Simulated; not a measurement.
## Sharvin conductance of ThSi (Pnma)

Aim: how many channels does ThSi (Pnma) offer at the Fermi level along one axis?

Main program and level: unnamed code; plane-wave DFT, PBEsol, PAW files; ballistic transport by layer matching (Landauer), zero bias.

## 1. The starting structure

The structure is orthorhombic, space group Pnma (No. 62). The conventional cell has a = 7.965 Å, b = 4.143 Å, c = 5.921 Å, α = 90.00°, β = 90.00°, γ = 90.00°. Th has 7 Si at 3.05 to 3.22 Å nearest. Nearest to Si lie 2 Si at 2.64 Å and 7 Th at 3.05 to 3.22 Å. Farther neighbours are not listed.

Coordinates:

```cif
data_structure
_symmetry_space_group_name_H-M 'Pnma'
_symmetry_Int_Tables_number 62
_cell_length_a 7.9650
_cell_length_b 4.1429
_cell_length_c 5.9206
_cell_angle_alpha 90.000
_cell_angle_beta 90.000
_cell_angle_gamma 90.000
_cell_volume 195.37
loop_
_atom_site_label
_atom_site_type_symbol
_atom_site_symmetry_multiplicity
_atom_site_Wyckoff_symbol
_atom_site_fract_x
_atom_site_fract_y
_atom_site_fract_z
_atom_site_occupancy
Th1 Th 4 c 0.17987 0.25000 0.12381 1
Si1 Si 4 c 0.03860 0.25000 0.62865 1
```

## 2. Ground state

A single point of the primitive cell comes first: the pressure and the density of states show where the cell and the Fermi level stand.

Input file input.yaml:

```yaml
crystal:
  lattice:
    - [7.96498443, 0.0, 0.0]
    - [0.0, 4.14291393, 0.0]
    - [0.0, 0.0, 5.92058138]
  atoms:
    - { symbol: Th, position: [0.17986721, 0.25, 0.12381104] }
    - { symbol: Th, position: [0.82013279, 0.75, 0.87618896] }
    - { symbol: Th, position: [0.32013279, 0.75, 0.62381104] }
    - { symbol: Th, position: [0.67986721, 0.25, 0.37618896] }
    - { symbol: Si, position: [0.03860205, 0.25, 0.62865403] }
    - { symbol: Si, position: [0.96139795, 0.75, 0.37134597] }
    - { symbol: Si, position: [0.46139795, 0.75, 0.12865403] }
    - { symbol: Si, position: [0.53860205, 0.25, 0.87134597] }
hamiltonian:
  xc: pbesol
scf:
  occupations: { method: fermi_dirac, width: 0.05 }
kpoints:
  mp_grid: { grid: [5, 10, 7] }
output:
  dos: { projected: false, e_range: [-8, 6], de: 0.05 }
  forces: true
  stress: true
  write_potential: true
  write_density: true
  volumetric_format: npy
  elf: true
```

Launch:

```console
$ dft run input.yaml --threads 4 --pin off --max-ram 8192MiB --backend cpu --events-out ev --progress --plain --runs-dir out
```

Numbers of over 12 decimals in the logs are rounded to 6 here.

What it wrote:

```text
Engine: dft, x86_64-unknown-linux-gnu
Pseudopotentials: kind: paw
Pseudopotential: Th, paw, valence charge 12, recommended cutoff 420 eV (normal), Th.paw
Pseudopotential: Si, paw, valence charge 4, recommended cutoff 420 eV (normal), Si.paw
Functional definition: PBEsol
  exchange = pbesol_x
  correlation = pbesol_c
Crystal: 8 atoms, lattice volume = 195.369 Å³
Basis set: ecut = 420 eV, 3789 PW (Γ), exchange–correlation on 108×60×80 points (8 copies of the dense FFT grid, shifted against one another)
Bands: 40, of which v1, the nominal top of the filled ones, is band 32 counted from 1 (31 counted from 0)
Symmetry: 8 space group operations
Space group: Pnma (ITA 62), of the structure as read, at distance tolerance 5.8e-5 Å
k-points: 72 of 350
Non-local potential: Th, projectors of the file, l = 0: 3, l = 1: 2, l = 2: 2, l = 3: 3
Non-local potential: Si, projectors of the file, l = 0: 2, l = 1: 2, l = 2: 2
PAW form: soft (Blöchl's): semilocal exchange-correlation on the pseudo side does not see the compensation charge
PAW frozen core: Th, regenerated for the run's functional, and the local potential with it (the file was generated under x = pbe(κ = 0.804, μ = 0.219515), c = pbe(β = 0.066725))
PAW frozen core: Si, regenerated for the run's functional, and the local potential with it (the file was generated under x = pbe(κ = 0.804, μ = 0.219515), c = pbe(β = 0.066725))
PAW one-centre angular grid: Th, 590 points (default); XC on 64 Gauss nodes
PAW one-centre angular grid: Si, 110 points (default); XC on 64 Gauss nodes
Initial density: superposition of atomic densities (neutral atoms: chi_scale 0, normalization atom), corrected by the library's trained network
Initial wavefunctions: pseudopotential atomic-orbital guess
Functional: x = pbesol(κ = 0.804, μ = 0.123457), c = pbesol(β = 0.046)
SCF iter   1: F=—  HF=-54716.195267 eV  |F-HF|=—  |Δ(HF+E_count)|=         —  Δρ=4.21e-3  dr2=4.37e-2  ethr=1.77e-3  ⟨swp⟩=6.1  Hψ=13693  notcnv=0
preconditioner: auto → Kerker (q_TF=auto, 2.265 Å⁻¹)  [metal: Δε(μ)=0.039 eV  Ē_g=10.342 eV  σ=0.050 eV  W_gap=0.19  n_scr=42 (ndim 8)  ℏωp=19.9 eV  f_vac=0.000  D(μ)=5.14/eV (n_scr^D=34)]
SCF iter   2: F=—  HF=-54716.186585 eV  |F-HF|=—  |Δ(HF+E_count)|=   8.68e-3  Δρ=2.36e-3  dr2=1.20e-2  ethr=6.83e-5  ⟨swp⟩=3.3  Hψ=5808  notcnv=0
SCF iter   3: F=—  HF=-54716.184687 eV  |F-HF|=—  |Δ(HF+E_count)|=   1.90e-3  Δρ=3.56e-4  dr2=3.72e-4  ethr=1.87e-5  ⟨swp⟩=2.9  Hψ=5017  notcnv=0
SCF iter   4: F=—  HF=-54716.184646 eV  |F-HF|=—  |Δ(HF+E_count)|=   4.12e-5  Δρ=9.92e-5  dr2=2.51e-5  ethr=5.82e-7  ⟨swp⟩=2.2  Hψ=3736  notcnv=0
SCF iter   5: F=—  HF=-54716.184749 eV  |F-HF|=—  |Δ(HF+E_count)|=   1.03e-4  Δρ=1.50e-5  dr2=5.37e-7  ethr=3.92e-8  ⟨swp⟩=2.5  Hψ=4534  notcnv=0
SCF iter   6: F=-54716.184749 eV  HF=-54716.184749 eV  |F-HF|=8.40e-9  |Δ(HF+E_count)|=   1.71e-8  Δρ=3.10e-6  dr2=2.15e-8  ethr=1.56e-10  ⟨swp⟩=14.8  Hψ=23043  notcnv=0
SCF 1 converged in 6 iterations: F = -54716.184749 eV  dr2 = 2.15e-8
  greatest PAW one-centre occupation: 0.979 electrons in one spin orbital (limit 2), on the Th atom at site 3 (counted from 0), in its partial waves of l = 0
SCF converged after 6 iterations
Free energy (F): -54716.184749 eV
Harris-Foulkes:  -54716.184749 eV  (|F-HF|=8.40e-9)
Internal energy: -54716.140962 eV  (E = F + TS)
E sigma→0 (E₀):  -54716.162855 eV
Entropy (-TS):   -0.043787 eV (-5.473 meV/atom)
Fermi energy:    13.042947 eV
--- Per-component energies (eV) ---
  E_band       = -5.131891
  E_kinetic    = 1058.682414
  E_local      = -1438.032989  (includes V_loc(G=0)·N_el)
  E_nonlocal   = 734.144998
  E_hartree    = 368.664399
  E_xc         = -1766.500073
  E_vxc        = -903.359260  (∫ρ·V_xc dr)
  E_paw        = -49485.814573  (= ΣΔE_a)
  E_vpaw       = -193.898712  (= ΣTr[D̂ρ^β])
  E_aug_tail   = 0.000023  (compensation charges beyond the density's cutoff)
  E_ewald      = -4187.960719
  E_core_change = 0.675557  (= ΣΔE_core)
  E_smearing   = -0.043787  (= −TS)
  E_closure    = -0.000000  (closes the sum)
  Σ components = -54716.184749   (vs F -54716.184749, Δ=0.00e0)
--- Forces (eV/Å), atoms counted from 1 ---
  atom   1  Th     0.02547715     0.00000000     0.04037119
  atom   2  Th    -0.02547715     0.00000000    -0.04037119
  atom   3  Th    -0.02547715     0.00000000     0.04037119
  atom   4  Th     0.02547715     0.00000000    -0.04037119
  atom   5  Si    -0.03729021     0.00000000    -0.06651063
  atom   6  Si     0.03729021    -0.00000000     0.06651063
  atom   7  Si     0.03729021    -0.00000000    -0.06651063
  atom   8  Si    -0.03729021    -0.00000000     0.06651063
  max |Σ_I F_I| component: 1.56e-17 eV/Å
--- Stress (GPa, compression-positive) ---
       -3.452731       0.000000       0.000000
        0.000000      -3.318494       0.000000
        0.000000       0.000000      -3.858465
  P = ⅓ Tr σ = -3.5432 GPa (-35.432 kbar)
--- Band table (eV; the first three rows and the last of 72) ---
  k-point 0: bands = [... 28 lower, 12.7453, 12.7754, 12.7818, 12.9803, 13.1677, 13.2108, 13.4813, 13.6023, ... 4 higher]
  k-point 1: bands = [... 28 lower, 12.4581, 12.8068, 12.8919, 12.9069, 12.9752, 13.2256, 13.4334, 13.7512, ... 4 higher]
  k-point 2: bands = [... 28 lower, 12.1504, 12.4762, 12.5569, 13.1219, 13.1771, 13.1808, 13.3764, 13.7589, ... 4 higher]
  k-point 71: bands = [... 28 lower, 12.1782, 12.1782, 12.2177, 12.2177, 13.7207, 13.7207, 14.0285, 14.0285, ... 4 higher]
```

The job ended after 3.5 s (4 threads of AMD EPYC 9R45, shared host; peak memory 0.9 GiB).

This step gave:

- free energy: -54716.1847 eV
- energy at zero smearing: -54716.1629 eV
- Fermi energy: 13.04 eV
- pressure: -3.543 GPa

The density of states has structure finer than the step of the table below, so its rows give means over 0.2 eV, whole bins alone (the curve runs from -8 to 0.85 eV). Peaks (eV: height): -6.05: 6.39, -2.65: 6.88, -2.05: 11.7, -1.75: 10.6, -0.90: 7.92, -0.25: 9.00, 0.20: 7.07.

Cut short of the highest computed levels, where the bands run out. The density of states by energy, zero at the Fermi level; means over each step:

energy (eV), density of states (states/eV a cell) and a bar:
```
     -7.8        1.1 ####
     -7.6        0.3 #
     -7.4        1.1 ####
     -7.2        1.6 ######
     -7.0        1.8 ######
     -6.8        1.6 ######
     -6.6        1.6 ######
     -6.4        1.7 ######
     -6.2        2.9 ##########
     -6.0        5.1 ##################
     -5.8        1.9 #######
     -5.6        0.5 ##
     -5.4        0.0 
     -5.2        0.0 
     -5.0        0.0 
     -4.8        0.0 
     -4.6        0.0 
     -4.4        0.2 #
     -4.2        1.3 #####
     -4.0        4.7 #################
     -3.8        4.8 #################
     -3.6        3.6 #############
     -3.4        3.5 ############
     -3.2        4.8 #################
     -3.0        6.1 ######################
     -2.8        5.5 ####################
     -2.6        6.0 #####################
     -2.4        4.8 #################
     -2.2        7.9 ############################
     -2.0        7.8 ############################
     -1.8        8.5 ##############################
     -1.6        6.5 #######################
     -1.4        3.5 ############
     -1.2        3.6 #############
     -1.0        6.1 ######################
     -0.8        7.6 ###########################
     -0.6        7.0 #########################
     -0.4        7.1 #########################
     -0.2        7.1 #########################
      0.0        4.2 ###############
      0.2        6.3 ######################
      0.4        5.6 ####################
      0.6        7.3 ##########################
```

ELF in the ac plane at fractional y = 0.250, with atoms of Th and Si within 0.2 Å of it. It is the smooth field of the valence electrons, not physical close to the nuclei.

Ten even steps from '_' (0.02) to '@' (0.83), each cell a mean:
```
::::++####**--::++%%**--==##@@@@**--::------
++--::::::::::==%%@@**--==++@@@@**::..::==++
%%%%**==--::--++%%@@##====**@@%%++::::==**%%
@@%%%%%%**==--++##@@@@####%%@@##==--==**@@@@
++++##@@%%++::--++%%@@@@%%%%**==----++%%@@%%
====++@@@@++::::--++####++==::::..::++%%@@**
----**@@@@**--::::====--::--==++==::--**%%**
++**%%@@@@**==----==--..==##@@@@@@**::==####
**######**++====++==::::##@@**==%%@@==::==**
==------::::::--++==::--%%%%..__==@@++..::==
::..::==++==::::----::::%%%%--..**@@==..::::
..--##@@@@%%++::::--::..++%%@@%%@@##--..::::
::##@@**==%%%%==..::::..::==####**--::::--::
--%%%%..__++@@++..::----::::::--::::--====::
--%%%%::..**@@==..--++++**++++==----==++==::
::++@@@@%%@@%%--::++######%%@@%%**========::
```
Columns run along a (8.0 Å), rows up along c (5.9 Å). Atoms in or near the plane, at fractional coordinates: Th at (0.18, 0.12), Th at (0.68, 0.38), Si at (0.04, 0.63), Si at (0.54, 0.87).

Electrostatic potential energy in the ac plane at fractional y = 0.250, with atoms of Th and Si within 0.2 Å of it. With pseudopotentials it is smooth inside the atoms' cores, unlike the true potential.

Ten even steps from '_' (-72 eV) to '@' (16 eV), each cell a mean:
```
@@@@%%##**##%%@@@@@@##====**%%@@@@@@@@@@@@@@
@@@@@@@@@@@@@@@@@@%%++::::==%%@@@@@@@@@@@@@@
@@@@@@@@@@@@@@@@@@%%++--::++%%@@@@@@@@@@@@@@
####%%@@@@@@@@@@@@@@%%**++##@@@@@@@@@@@@@@%%
====**%%@@@@@@@@@@@@@@%%%%@@@@@@@@@@@@@@@@**
::::==##@@@@@@@@@@@@@@@@@@@@@@@@@@@@@@@@%%++
----++%%@@@@@@@@@@@@@@@@@@%%%%%%%%@@@@@@%%**
****##@@@@@@@@@@@@@@@@@@%%##++==**%%@@@@@@%%
@@@@@@@@@@@@@@@@@@@@@@@@##--____..++%%@@@@@@
@@@@@@@@@@@@@@@@@@@@@@%%**..______==%%@@@@@@
@@@@%%%%%%%%@@@@@@@@@@@@**::____..++%%@@@@@@
@@%%**++==**%%@@@@@@@@@@%%++--::==##%%@@@@@@
@@##--..__::**%%@@@@@@@@@@%%##**##%%@@@@@@@@
%%**::______==%%@@@@@@@@@@@@@@@@@@@@@@@@@@@@
%%**::______++%%@@@@@@@@@@@@@@@@@@@@@@@@@@@@
@@%%++::::--##%%@@@@%%%%%%%%@@@@@@@@@@@@@@@@
```
Columns run along a (8.0 Å; values clipped at the 3rd and 97th percentile), rows up along c (5.9 Å). Atoms in or near the plane, at fractional coordinates: Th at (0.18, 0.12), Th at (0.68, 0.38), Si at (0.04, 0.63), Si at (0.54, 0.87).

Valence density in the ac plane at fractional y = 0.250, with atoms of Th and Si within 0.2 Å of it. It is the smooth field of the valence electrons, not physical close to the nuclei.

Values in e/Å³, 9 rows by 16 columns, each cell a mean:
```
0.2 0.3 0.5 0.5 0.3 0.2 0.3 0.3 0.2 0.3 0.4 0.2 0.1 0.1 0.1 0.1
0.3 0.3 0.2 0.2 0.1 0.1 0.3 0.4 0.2 0.3 0.4 0.2 0.1 0.1 0.2 0.2
0.3 0.3 0.3 0.2 0.1 0.1 0.2 0.3 0.3 0.3 0.2 0.2 0.1 0.1 0.3 0.4
0.2 0.2 0.4 0.2 0.1 0.1 0.1 0.1 0.2 0.2 0.4 0.4 0.2 0.2 0.3 0.4
0.3 0.3 0.3 0.2 0.1 0.1 0.1 0.1 0.2 0.8 1.3 1.3 1.0 0.3 0.2 0.3
0.2 0.2 0.3 0.2 0.1 0.1 0.1 0.1 0.4 1.3 1.0 0.8 1.4 0.5 0.1 0.1
0.2 0.6 1.1 1.2 0.7 0.2 0.1 0.1 0.2 0.8 1.3 1.3 0.9 0.3 0.1 0.1
0.4 1.3 1.0 0.9 1.4 0.5 0.1 0.1 0.2 0.2 0.3 0.3 0.2 0.1 0.1 0.1
0.3 1.0 1.3 1.3 1.1 0.4 0.2 0.2 0.3 0.3 0.2 0.2 0.1 0.1 0.1 0.1
```
Columns run along a (8.0 Å), rows up along c (5.9 Å). Atoms in or near the plane, at fractional coordinates: Th at (0.18, 0.12), Th at (0.68, 0.38), Si at (0.04, 0.63), Si at (0.54, 0.87).

The pressure of -3.5 GPa shows that this functional would shrink the cell, by an amount that the stiffness sets; the lattice is kept as given.

## 3. Current along the normal of (100)

The cell is set up so that its first two vectors span the (100) plane. A perfect crystal passes every channel, so the count of right-moving states at the Fermi level is the result. The mesh across the current, 18×12, is finer than the density's, because channels open and close sharply across the zone. Energies from -0.27 to 0.27 eV in steps of 0.036 eV cover the slope of the Fermi function at 300 K, so the program can form a conductance.

System of this step: ThSi. It takes space group Pnma (No. 62, orthorhombic). The conventional cell has a = 7.965 Å, b = 4.143 Å, c = 5.921 Å, α = 90.00°, β = 90.00°, γ = 90.00°. Si has 2 Si at 2.64 Å and 7 Th at 3.05 to 3.22 Å nearest. Nearest to Th lie 7 Si at 3.05 to 3.22 Å. built on the (1 0 0) plane. Farther neighbours are not listed.

Input file input.yaml:

```yaml
crystal:
  lattice:
    - [4.14291393, 0.0, 0.0]
    - [0.0, 5.92058138, 0.0]
    - [0.0, 0.0, 7.96498443]
  atoms:
    - { symbol: Si, position: [0.75, 0.37134597, 0.03860205] }
    - { symbol: Th, position: [0.75, 0.87618896, 0.17986721] }
    - { symbol: Th, position: [0.25, 0.37618896, 0.32013279] }
    - { symbol: Si, position: [0.25, 0.87134597, 0.46139795] }
    - { symbol: Si, position: [0.75, 0.12865403, 0.53860205] }
    - { symbol: Th, position: [0.75, 0.62381104, 0.67986721] }
    - { symbol: Th, position: [0.25, 0.12381104, 0.82013279] }
    - { symbol: Si, position: [0.25, 0.62865403, 0.96139795] }
hamiltonian:
  xc: pbesol
scf:
  occupations: { method: fermi_dirac, width: 0.05 }
kpoints:
  mp_grid: { grid: [10, 7, 5] }
output:
  transmission:
    leads: [[0, 0]]
    kmesh: [18, 12]
    e_range: [-0.27, 0.27]
    de: 0.036
```

What it wrote:

```text
[...]
Crystal: 8 atoms, lattice volume = 195.369 Å³
Basis set: ecut = 420 eV, 3789 PW (Γ)
Bands: 40, of which v1, the nominal top of the filled ones, is band 32 counted from 1 (31 counted from 0)
Symmetry: 8 space group operations
[...]
k-points: 72 of 350
[...]
SCF iter   1: F=—  HF=-54716.195582 eV  |F-HF|=—  |Δ(HF+E_count)|=         —  Δρ=4.20e-3  dr2=4.36e-2  ethr=1.77e-3  ⟨swp⟩=6.2  Hψ=13726  notcnv=0
[...]
SCF iter   6: F=-54716.184785 eV  HF=-54716.184785 eV  |F-HF|=8.24e-9  |Δ(HF+E_count)|=   1.66e-8  Δρ=3.17e-6  dr2=2.22e-8  ethr=1.56e-10  ⟨swp⟩=7.9  Hψ=9667  notcnv=0
SCF 1 converged in 6 iterations: F = -54716.184785 eV  dr2 = 2.22e-8
[...]
transmission: 112 of 1120 steps passed
transmission: 224 of 1120 steps passed
[...]
transmission: 1120 of 1120 steps passed
SCF converged after 6 iterations
Free energy (F): -54716.184785 eV
[...]
Internal energy: -54716.140997 eV  (E = F + TS)
E sigma→0 (E₀):  -54716.162891 eV
Entropy (-TS):   -0.043787 eV (-5.473 meV/atom)
Fermi energy:    13.042961 eV
[...]
--- Band table (eV; the first three rows and the last of 72) ---
  k-point 0: bands = [... 28 lower, 12.7453, 12.7755, 12.7819, 12.9803, 13.1677, 13.2108, 13.4813, 13.6023, ... 4 higher]
  k-point 1: bands = [... 28 lower, 12.6335, 12.6518, 12.7359, 13.2469, 13.2895, 13.3275, 13.4576, 13.7340, ... 4 higher]
  k-point 2: bands = [... 28 lower, 12.3143, 12.5672, 12.6302, 12.8476, 13.4615, 13.4873, 13.8342, 13.8785, ... 4 higher]
  k-point 71: bands = [... 28 lower, 12.1782, 12.1782, 12.2177, 12.2177, 13.7207, 13.7207, 14.0285, 14.0285, ... 4 higher]
--- Transmission ---
  basis      : 207 plane waves across, 16 finite elements along
  points     : 70, standing for a mesh of 18 x 12
  filling    : by the input's occupations and mesh, since the crystals that have channels conduct as metals do. If one of these is a semiconductor, that mesh has misplaced its level
  energies   : 16 from -0.270000 to 0.270000 eV about the Fermi level, 0.036000 eV apart; the leads are filled to 0.000000 eV, and channels, transmission and decay are at 0.018000 eV
  crystal 0  : Si4Th4, at the sites [0, 0], period 7.9650 Å: whole cells are its period
    offset         : up to 0.0000 Å between an atom of the period and one for which it stands
    filled         : 1.4 meV under the level at which it is neutral
    channels       : 9.074074e-1 a spin
    conductance    : 2.8699e14 S/m² at 300 K; may be off by some 0.1 % by where its bands' edges are placed, 18.5 % from the k-mesh, 0.1 % from the distance to neutral
    slowest decay  : 0.0038 /Å at (0.2778, 0.4167)
```

Wall time 6.8 min (4 threads); peak memory 1.1 GiB; 19 min of CPU time.

Numbers from this step:

```yaml
free_energy: -54716.1848 eV
cell_area: 24.53 Å²
ballistic_conductance_of_the_lead: 2.87e14 S/m²
estimated_errors_of_the_lead_s_conductance: 0.1, 18.5, 0.1 % (band edges, k-mesh, distance from neutral)
lead_conductance_per_cell: 0.9085 G₀
```

Per spin. Table of open channels, zone mean, lead by energy, zero at the Fermi level:

| energy (eV) | open channels, zone mean, lead |
| --- | --- |
| -0.270 | 1.45 |
| -0.234 | 1.43 |
| -0.198 | 1.25 |
| -0.162 | 1.12 |
| -0.126 | 1.11 |
| -0.090 | 0.903 |
| -0.054 | 0.778 |
| -0.018 | 0.907 |
| 0.018 | 0.907 |
| 0.054 | 0.935 |
| 0.090 | 0.972 |
| 0.126 | 1.07 |
| 0.162 | 1.13 |
| 0.198 | 1.23 |
| 0.234 | 1.14 |
| 0.270 | 1.11 |

Open channels over k1 and k2. At -0.0180 eV from the Fermi level (the log's summary may quote the solved energy on the other side of it).

Ten even steps from '0' (0.00) to '9' (4.00):
```
552222222722222225
000002772727720000
000000077777000000
000000275257200000
520000005550000002
520000005550000002
520000005550000002
000000275257200000
000000077777000000
000002772727720000
552222222722222225
550005555955550005
```
Columns: k1 (b1) from -0.5 to 0.444; rows upwards: k2 (b2) from -0.5 to 0.417.

K parallel (0, 0); listed up to 1.5 Å⁻¹. The Im kz of the slowest decaying states by energy, zero at the Fermi level:

| energy (eV) | decay 1 (Å⁻¹) | decay 2 (Å⁻¹) | decay 3 (Å⁻¹) | decay 4 (Å⁻¹) |
| --- | --- | --- | --- | --- |
| -0.270 | 0.0326 | 0.0921 | 0.103 | 0.399 |
| -0.234 | 0.0339 | 0.0581 | 0.0857 | 0.134 |
| -0.198 | 0.0525 | 0.0776 | 0.0779 | 0.152 |
| -0.162 | 0.0618 | 0.0683 | 0.0885 | 0.164 |
| -0.126 | 0.0558 | 0.0675 | 0.0946 | 0.173 |
| -0.090 | 0.0374 | 0.0706 | 0.0973 | 0.180 |
| -0.054 | 0.0718 | 0.0971 | 0.186 | 0.341 |
| -0.018 | 0.0709 | 0.0945 | 0.189 | 0.330 |
| 0.018 | 0.0677 | 0.0893 | 0.192 | 0.318 |
| 0.054 | 0.0612 | 0.0814 | 0.194 | 0.306 |
| 0.090 | 0.0482 | 0.0700 | 0.195 | 0.294 |
| 0.126 | 0.0187 | 0.0532 | 0.196 | 0.280 |
| 0.162 | 0.0204 | 0.0674 | 0.196 | 0.266 |
| 0.198 | 0.0825 | 0.195 | 0.252 | 0.325 |
| 0.234 | 0.0179 | 0.0916 | 0.194 | 0.236 |
| 0.270 | 0.0148 | 0.0974 | 0.192 | 0.219 |

The program's largest error estimate for it is 18 %, from the k-mesh.

By hand: G/A = G0 N/A = 7.748×10⁻⁵ S × 0.9085 / 24.53×10⁻²⁰ m² = 0.287×10¹⁵ S/m², with N the thermal mean of the channels per spin.

(Part 1 of 2 ends here.)

[Logs are printed without paths, hosts, clocks, repeated set-up lines and the standing remarks that a program may print on its own settings, such as how far it seeks lower states.]

[Hosts, paths, dates, database ids (printed as entryN), source tags and the programs' standing remarks are cut or masked in the printed files.]
